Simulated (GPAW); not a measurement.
**How the form of the self-energy moves the gap of BaF2 (Frankdicksonite)**

Wanted: the gap of BaF2 (Frankdicksonite) under several approximations, with cost.

Program: GPAW 26.7.0. Level of theory: PBE and many-body steps on it, plane waves. Results are calculated unless marked as measured.

## Step 1: The structure

The structure is cubic, space group Fm-3m (No. 225). Conventional cell: a = 6.200 Å, b = 6.200 Å, c = 6.200 Å, α = 90.00°, β = 90.00°, γ = 90.00°. Nearest to Ba lie 8 F at 2.68 Å. Nearest to F lie 4 Ba at 2.68 Å. Farther neighbours and most contacts between anions are not listed.

As a file:

```xyz
3
Lattice="0.0000 3.1001 3.1001 3.1000 0.0000 3.1000 3.1001 3.1001 0.0000" Properties=species:S:1:pos:R:3 pbc="T T T"
Ba    0.0000    0.0000    0.0000
F     1.5500    1.5500    1.5500
F     4.6501    4.6501    4.6501
```

The cell and positions come from the Crystallography Open Database and are kept as given unless a step says otherwise. Spin-orbit coupling is left out unless a step names it.

## Step 2: Empty states on the mesh, 4×4×4 mesh, 258 bands

This step: GPAW 26.7.0; DFT, PBE, plane waves, PAW.

The sums over transitions need many empty states on a uniform mesh; this step solves for them.

run.py

```python
import json
import numpy as np
from gpaw.mpi import world
from gpaw import GPAW

calc = GPAW('gs.gpw').fixed_density(kpts={'size': (4, 4, 4), 'gamma': True},
    parallel={'domain': 1, 'band': 1},
    txt='nscf.txt')
calc.diagonalize_full_hamiltonian(nbands=258)
calc.write('full.gpw', mode='all')
res = {}
kpts = calc.get_ibz_k_points()
res['kpts'] = kpts
res['eigenvalues'] = [calc.get_eigenvalues(kpt=k) for k in range(len(kpts))]
res['n_electrons'] = calc.get_number_of_electrons()

if world.rank == 0:
    with open('result.json', 'w') as f:
        json.dump(res, f, default=lambda x: x.tolist())
```

Run with:

```sh
> mpirun -n 4 gpaw python run.py
```

Numbers of over 12 decimals in the logs are rounded to 6 here.

The program printed:

```text
Diagonalizing LCAO Hamiltonian
Converting LCAO to pw mode
convergence criteria:
- Maximum integral of absolute [eigenst]ate change: 4e-08 eV^2 / valence electron
maximum number of iterations: 100

SCF iterations
|iter     |     time |      energy | eigst |  dens |
|iter:   1|  |             | +2.12 |       |
|iter:   2|  |             | +0.83 |       |
|iter:   3|  |             | +0.07 |       |
[...]
|iter:   9|  |             | -6.14 |       |
|iter:  10|  |             | -7.05 |       |
|iter:  11|  |             | -7.98c|       |
SCF steps: 11
  __  _  _
 | _ |_)|_||  |
 |__||  | ||/\| - 26.7.0

Input parameters:
  mode=PW(ecut=600.0),
  convergence={'density': 1e-06, 'bands': -3},
  gpts=array([25, 25, 25]),
  kpts=MonkhorstPack(size=(4, 4, 4), gamma=True),
  maxiter=100,
  nbands=19,
  occupations=Occupations(name='fermi-dirac', width=0.001, fixmagmom=False),
  parallel={'domain': 1, 'band': 1},
  xc=XC(name='PBE')
Matrix size: 1996x1996
# Writing to full.gpw (mode='all')
  [... matrices ...]

timing:  # [seconds]
  Total: 14.697  # ━━━━━━━━━━━━━━━━━━━━━━━━━━━━━━━━━━━━━━━━━━━━━━━━━━━━━━━━━━
```

Run time: 18 s. Hardware: 4 MPI ranks of Arm Neoverse V2, shared host; peak memory 1.9 GiB; 73 s of CPU time.

Numbers from this step:

- gap: 6.783 eV
- k of the valence top: 0.5, 0.25, 0.25
- k of the conduction bottom: 0, 0, 0
- least direct gap: 6.865 eV
- k points computed: 8
- lowest point of the top converged band, above the valence top: 137.9074 eV

On this mesh the gap is 6.783 eV.

## Step 3: G0W0, Godby-Needs plasmon pole

G0W0 replaces the xc potential by the self-energy, built once from these orbitals. Only a window of levels is corrected, while the sums run over the empty bands that the input names.

This step: G0W0 with a vertex from the rALDA kernel on PBE, plane waves, PAW.

run.py

```python
import json
import numpy as np
from gpaw.mpi import world
from gpaw.response.g0w0 import G0W0

gw = G0W0('full.gpw',
    filename='gw',
    kpts=[0, 4],
    bands=(10, 14),
    ecut=150,
    nbands=248,
    integrate_gamma='WS',
    ppa=True,
    xc='rALDA',
    fxc_mode=None,
    fxc_modes=['GWP', 'GWS', 'GWG'],
    do_GW_too=True)
gw.calculate()
res = {mode: {k: v for k, v in r.items() if k != 'sigma_eskwn'}
       for mode, r in gw.all_results.items()}

if world.rank == 0:
    with open('result.json', 'w') as f:
        json.dump(res, f, default=lambda x: x.tolist())
```

Run with:

```sh
> mpirun -n 4 gpaw python run.py
```

The program printed:

```text
Using integrator: PointIntegrator
FrequencyGridDescriptor(from 0.000+0.000j to 0.000+27.211j eV, 2 points)
Nonperiodic BCs:  [False False False]
Using integrator: PointIntegrator
FrequencyGridDescriptor(from 0.000+0.000j to 0.000+27.211j eV, 2 points)
Nonperiodic BCs:  [False False False]
  ___  _ _ _
 |   || | | |
 | | || | | |
 |__ ||_____|
 |___|

BZ k-points: Symmetries present (total): 48

  [... matrices ...]
64 k-points: 4 x 4 x 4 Monkhorst-Pack grid + [1/8,1/8,1/8]
8 k-points in the irreducible part of the Brillouin zone
       k-points in crystal coordinates                weights
   0:     0.00000000    0.00000000    0.00000000          1/64
   1:     0.25000000    0.25000000    0.00000000          6/64
   2:     0.25000000    0.25000000    0.25000000          8/64
   3:     0.50000000    0.25000000   -0.25000000          6/64
   4:     0.50000000    0.25000000    0.25000000         12/64
   5:     0.50000000    0.50000000    0.00000000          3/64
   6:     0.50000000    0.50000000    0.25000000         24/64
   7:     0.50000000    0.50000000    0.50000000          4/64

Distributing spins, k-points and bands (1 x 2 x 4) over 4 processes
Number of blocks: 1

Quasi particle states:
k-points (IBZ indices): [0, 4]
Band range: (10, 14)
  [... matrices ...]
Computational parameters:
Plane wave cut-off: 150 eV
Number of bands: 248
Coulomb cutoff: None
Broadening: 0.1 eV

fxc modes: GW, GWG, GWP, GWS
Kernel: rALDA
Using Godby-Needs plasmon-pole approximation:
  Fitting energy: i*E0, E0 = 1.000 Hartree
Summing all q:

Calculating screened Coulomb potential
No Coulomb truncation
FrequencyGridDescriptor(from 0.000+0.000j to 0.000+27.211j eV, 2 points)
Removing empty qpoint cache files...

Calculating chi0 body with:
    Ground state adapter containing:
    Number of spins: 1
    Number of kpoints: 64
    Number of irreducible kpoints: 8
    Number of completely occupied states: 12
    Number of partially occupied states: 12
    Occupied states memory: 2.861023 M / cpu

    Linear response parametrization:
    q_c: [0.0, 0.0, 0.0]
    Number of frequency points: 2
    Planewave cutoff: 150.0
    Number of bands: 248
    Number of planewaves: 259
    Broadening (eta): 1e-06
    comm.size: 4
    kncomm.size: 4
    blockcomm.size: 1

    Memory estimate of potentially large arrays:
        chi0_wGG: 2.047150 M / cpu
Integrating chi0 body.

Symmetries of q_c:
    Direct symmetries (Uq -> q): 48
    Indirect symmetries (TUq -> q): 0
In total 48 allowed symmetries.

  [... matrices ...]
8 groups of equivalent kpoints. 87.5% reduction.

Integral kind: response function
Integrating chi0 head and wings.

Symmetries of q_c:
    Direct symmetries (Uq -> q): 48
    Indirect symmetries (TUq -> q): 0
In total 48 allowed symmetries.

  [... matrices ...]
8 groups of equivalent kpoints. 87.5% reduction.

Integral kind: response function wings
Calculating rALDA kernel at 150.0 eV cutoff
q point 0 complete
q point 1 complete
q point 2 complete
q point 3 complete
q point 4 complete
q point 5 complete
q point 6 complete
q point 7 complete

Calculating chi0 body with:
    Ground state adapter containing:
    Number of spins: 1
    Number of kpoints: 64
[... the further q-points ...]

Results:
f:      Occupation numbers
eps:     KS-eigenvalues [eV]
vxc:     KS vxc [eV]
exx:     Exact exchange [eV]
sigma:   Self-energies [eV]
dsigma:  Self-energy derivatives
Z:       Renormalization factors
qp:      QP-energies [eV]

k-point 0 (0): (0.000, 0.000, 0.000)                GWP
band       f     eps     vxc     exx   sigma  dsigma       Z      qp
                                                                  GWP
  10   1.000   1.765 -23.265 -30.716   5.244  -0.278   0.783   0.037
  11   1.000   1.765 -23.265 -30.716   5.244  -0.278   0.783   0.037
  12   0.000   8.630  -8.654  -4.777  -3.216  -0.131   0.884   9.214
  13   0.000  11.054 -11.564  -6.287  -3.677  -0.147   0.872  12.448
                                                                  GWS
  10   1.000   1.765 -23.265 -30.716   5.050  -0.252   0.799  -0.153
  11   1.000   1.765 -23.265 -30.716   5.050  -0.252   0.799  -0.153
[...]
GWG
[...]
GW
[...]
k-point 1 (4): (0.500, 0.250, 0.250)                GWP
band       f     eps     vxc     exx   sigma  dsigma       Z      qp
                                                                  GWP
[...]
GWS
[...]
GWG
[...]
GW
[...]
11   1.000   1.847 -23.589 -30.969   4.972  -0.261   0.793  -0.062
  12   0.000  10.046  -9.883  -5.646  -3.053  -0.133   0.882  11.091
  13   0.000  11.043 -12.045  -6.929  -3.347  -0.144   0.874  12.591
```

Wall time 7.6 min (4 MPI ranks); peak memory 4.5 GiB.

Numbers from this step:

```
gap with the vertex in the polarisability    : 9.066 eV
gap with the vertex in the self-energy       : 9.911 eV
gap with the vertex in both                  : 9.610 eV
G0W0 gap on the points computed              : 9.415 eV
least direct G0W0 gap on the computed points : 9.527 eV
Z at the valence top                         : 0.7931
Z at the conduction bottom                   : 0.8912
starting gap on the mesh                     : 6.783 eV
k of the valence top                         : 0.5, 0.25, 0.25
k of the conduction bottom                   : 0, 0, 0
```

The gap on the mesh goes from 6.78 eV to 9.41 eV, a correction of +2.63 eV.

## Step 4: G0W0 with rALDA vertex

Edit run.py of step 3 so:

```diff
@@ -9,4 +9,4 @@
     bands=(10, 14),
-    ecut=150,
-    nbands=248,
+    ecut=90,
+    nbands=115,
     integrate_gamma='WS',
@@ -14,5 +14,3 @@
     xc='rALDA',
-    fxc_mode=None,
-    fxc_modes=['GWP', 'GWS', 'GWG'],
-    do_GW_too=True)
+    fxc_mode='GWG')
 gw.calculate()
```

Run with:

```sh
> mpirun -n 4 gpaw python run.py
```

The program printed:

```text
Using integrator: PointIntegrator
FrequencyGridDescriptor(from 0.000+0.000j to 0.000+27.211j eV, 2 points)
Nonperiodic BCs:  [False False False]
Using integrator: PointIntegrator
FrequencyGridDescriptor(from 0.000+0.000j to 0.000+27.211j eV, 2 points)
Nonperiodic BCs:  [False False False]
  ___  _ _ _
 |   || | | |
 | | || | | |
 |__ ||_____|
 |___|

BZ k-points: Symmetries present (total): 48

  [... matrices ...]
64 k-points: 4 x 4 x 4 Monkhorst-Pack grid + [1/8,1/8,1/8]
8 k-points in the irreducible part of the Brillouin zone
       k-points in crystal coordinates                weights
   0:     0.00000000    0.00000000    0.00000000          1/64
   1:     0.25000000    0.25000000    0.00000000          6/64
   2:     0.25000000    0.25000000    0.25000000          8/64
[...]
6:     0.50000000    0.50000000    0.25000000         24/64
   7:     0.50000000    0.50000000    0.50000000          4/64

Distributing spins, k-points and bands (1 x 2 x 4) over 4 processes
Number of blocks: 1

Quasi particle states:
k-points (IBZ indices): [0, 4]
Band range: (10, 14)
  [... matrices ...]
Computational parameters:
Plane wave cut-off: 90 eV
Number of bands: 115
Coulomb cutoff: None
Broadening: 0.1 eV

fxc modes: GWG
Kernel: rALDA
Using Godby-Needs plasmon-pole approximation:
  Fitting energy: i*E0, E0 = 1.000 Hartree
Summing all q:

Calculating screened Coulomb potential
No Coulomb truncation
FrequencyGridDescriptor(from 0.000+0.000j to 0.000+27.211j eV, 2 points)
Removing empty qpoint cache files...

Calculating chi0 body with:
    Ground state adapter containing:
    Number of spins: 1
    Number of kpoints: 64
    Number of irreducible kpoints: 8
    Number of completely occupied states: 12
    Number of partially occupied states: 12
[...]
q_c: [0.0, 0.0, 0.0]
    Number of frequency points: 2
    Planewave cutoff: 90.0
    Number of bands: 115
    Number of planewaves: 113
    Broadening (eta): 1e-06
    comm.size: 4
    kncomm.size: 4
    blockcomm.size: 1

    Memory estimate of potentially large arrays:
        chi0_wGG: 0.389679 M / cpu
Integrating chi0 body.

Symmetries of q_c:
    Direct symmetries (Uq -> q): 48
    Indirect symmetries (TUq -> q): 0
In total 48 allowed symmetries.

  [... matrices ...]
8 groups of equivalent kpoints. 87.5% reduction.

Integral kind: response function
Integrating chi0 head and wings.

Symmetries of q_c:
    Direct symmetries (Uq -> q): 48
    Indirect symmetries (TUq -> q): 0
In total 48 allowed symmetries.

  [... matrices ...]
8 groups of equivalent kpoints. 87.5% reduction.

Integral kind: response function wings
Calculating rALDA kernel at 90.0 eV cutoff
q point 0 complete
q point 1 complete
q point 2 complete
[...]
q point 6 complete
q point 7 complete

Calculating chi0 body with:
    Ground state adapter containing:
    Number of spins: 1
    Number of kpoints: 64
[... the further q-points ...]

Results:
f:      Occupation numbers
eps:     KS-eigenvalues [eV]
vxc:     KS vxc [eV]
exx:     Exact exchange [eV]
sigma:   Self-energies [eV]
dsigma:  Self-energy derivatives
Z:       Renormalization factors
qp:      QP-energies [eV]

k-point 0 (0): (0.000, 0.000, 0.000)                GWG
band       f     eps     vxc     exx   sigma  dsigma       Z      qp
                                                                  GWG
  10   1.000   1.765 -23.265 -30.716   5.346  -0.255   0.797   0.087
  11   1.000   1.765 -23.265 -30.716   5.346  -0.255   0.797   0.087
  12   0.000   8.630  -8.654  -4.777  -2.591  -0.107   0.904   9.792
[...]
k-point 1 (4): (0.500, 0.250, 0.250)                GWG
band       f     eps     vxc     exx   sigma  dsigma       Z      qp
                                                                  GWG
[...]
12   0.000  10.046  -9.883  -5.646  -2.534  -0.119   0.894  11.569
  13   0.000  11.043 -12.045  -6.929  -2.805  -0.129   0.886  13.091
```

It took 76 s on 4 MPI ranks; peak memory 2.8 GiB.

Numbers from this step:

- quasiparticle gap on the points computed: 9.591 eV
- least direct quasiparticle gap on the computed points: 9.705 eV
- Z at the valence top: 0.7977
- Z at the conduction bottom: 0.9035
- starting gap on the mesh: 6.783 eV
- k of the valence top: 0.5, 0.25, 0.25
- k of the conduction bottom: 0, 0, 0

Against G0W0 in GPAW (4×4×4 mesh, 248 bands, screening to 150 eV, Godby-Needs plasmon pole), the gap moves by +0.176 eV.

## Step 5: The runs together

Times are wall times on 4 MPI ranks of Arm Neoverse V2, shared host, good to a factor of about two.

```
                           run   mesh  bands  screening cutoff (eV)  DFT gap (eV)  gap on the mesh (eV)  direct (eV)     time
G0W0, Godby-Needs plasmon pole  4×4×4    248                    150         6.783                 9.415        9.527  7.6 min
        G0W0 with rALDA vertex  4×4×4    115                     90         6.783                 9.591        9.705     76 s
```

## Step 6: What came out

```yaml
g0w0_godby_needs_plasmon_pole: 9.415 eV
g0w0_with_ralda_vertex: 9.591 eV
known_limits: not at the basis limit; no spin-orbit coupling
```

In words: G0W0 with rALDA vertex: +0.176 eV against G0W0, Godby-Needs plasmon pole, at other bands or cutoff, so not like for like. With the rALDA kernel as a vertex the gap is 9.07 eV (in the polarisability), 9.91 eV (in the self-energy) and 9.61 eV (in both), against 9.41 eV without. Bands and cutoff are finite, so the gap is not at the basis limit. The miss can reach some tenths of an eV and take either sign; the mesh is an error of its own. These stock PAW sets were not made for GW. In the G0W0 runs levels were corrected at 2 k points alone, so a gap called «on the mesh» is the least over those, and an edge elsewhere would be missed. The many-body steps are scalar-relativistic: spin-orbit coupling is not in them.

[Paths, hosts, dates, memory and timing lines, banners, echoed tables and standing remarks are left out of the program output.]

[Logs are printed without paths, hosts, clocks, repeated set-up lines and the standing remarks that a program may print on its own settings, such as how far it seeks lower states.]

[Runs of the session that timed out or met a known fault of the program may be left out.]

[Hosts, paths, dates, database ids (printed as entryN), source tags and the programs' standing remarks are cut or masked in the printed files.]
